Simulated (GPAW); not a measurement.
Planning a run of GPAW 26.7.0 on MoSe2 (R3m). The input:

```python
import json
import numpy as np
from gpaw.mpi import world
from gpaw import GPAW
from gpaw.spinorbit import soc_eigenstates

path = [[0.000000, 0.000000, 0.000000],
    [0.062500, 0.062500, 0.062500],
    [0.125000, 0.125000, 0.125000],
    [0.187500, 0.187500, 0.187500],
    [0.250000, 0.250000, 0.250000],
    [0.312500, 0.312500, 0.312500],
    [0.375000, 0.375000, 0.375000],
    [0.437500, 0.437500, 0.437500],
    [0.500000, 0.500000, 0.500000],
    [0.540040, 0.459960, 0.500000],
    [0.580080, 0.419920, 0.500000],
    [0.620120, 0.379880, 0.500000],
    [0.660160, 0.339840, 0.500000],
    [0.700199, 0.299801, 0.500000],
    [0.740239, 0.259761, 0.500000],
    [0.780279, 0.219721, 0.500000],
    [0.820319, 0.179681, 0.500000],
    [0.500000, -0.179681, 0.179681],
    [0.500000, -0.157221, 0.157221],
    [0.500000, -0.134761, 0.134761],
    [0.500000, -0.112301, 0.112301],
    [0.500000, -0.089840, 0.089840],
    [0.500000, -0.067380, 0.067380],
    [0.500000, -0.044920, 0.044920],
    [0.500000, -0.022460, 0.022460],
    [0.500000, 0.000000, 0.000000],
    [0.437500, 0.000000, 0.000000],
    [0.375000, 0.000000, 0.000000],
    [0.312500, 0.000000, 0.000000],
    [0.250000, 0.000000, 0.000000],
    [0.187500, 0.000000, 0.000000],
    [0.125000, 0.000000, 0.000000],
    [0.062500, 0.000000, 0.000000],
    [0.000000, 0.000000, 0.000000],
    [0.042480, -0.042480, 0.000000],
    [0.084960, -0.084960, 0.000000],
    [0.127440, -0.127440, 0.000000],
    [0.169920, -0.169920, 0.000000],
    [0.212400, -0.212400, 0.000000],
    [0.254880, -0.254880, 0.000000],
    [0.297360, -0.297360, 0.000000],
    [0.339840, -0.339840, -0.000000],
    [0.660160, 0.000000, 0.339840],
    [0.640140, 0.000000, 0.359860],
    [0.620120, 0.000000, 0.379880],
    [0.600100, 0.000000, 0.399900],
    [0.580080, 0.000000, 0.419920],
    [0.560060, 0.000000, 0.439940],
    [0.540040, 0.000000, 0.459960],
    [0.520020, 0.000000, 0.479980],
    [0.500000, 0.000000, 0.500000],
    [0.437500, 0.000000, 0.437500],
    [0.375000, 0.000000, 0.375000],
    [0.312500, 0.000000, 0.312500],
    [0.250000, 0.000000, 0.250000],
    [0.187500, 0.000000, 0.187500],
    [0.125000, 0.000000, 0.125000],
    [0.062500, 0.000000, 0.062500],
    [0.000000, 0.000000, 0.000000]]
calc = GPAW('gs.gpw').fixed_density(kpts=path,
    symmetry='off',
    nbands=23,
    convergence={'bands': 19},
    txt='bands.txt')
res = {}
kpts = calc.get_ibz_k_points()
res['kpts'] = kpts
res['eigenvalues'] = [calc.get_eigenvalues(kpt=k) for k in range(len(kpts))]
res['n_electrons'] = calc.get_number_of_electrons()
res['soc'] = soc_eigenstates(calc).eigenvalues()

if world.rank == 0:
    with open('result.json', 'w') as f:
        json.dump(res, f, default=lambda x: x.tolist())
```

```sh
mpirun -n 4 gpaw python run.py
```

**Question.** How long will it take on 4 MPI ranks of Arm Neoverse V2, shared host, and how much memory?

It took 20 s; on shared hardware allow 10 s to 41 s. Peak host memory was 0.92 GiB.

[Paths, hosts, dates, memory and timing lines, banners, echoed tables and standing remarks are left out of the program output.]

[Logs are printed without paths, hosts, clocks, repeated set-up lines and the standing remarks that a program may print on its own settings, such as how far it seeks lower states.]

[Runs of the session that timed out or met a known fault of the program may be left out.]

[Hosts, paths, dates, database ids (printed as entryN), source tags and the programs' standing remarks are cut or masked in the printed files.]
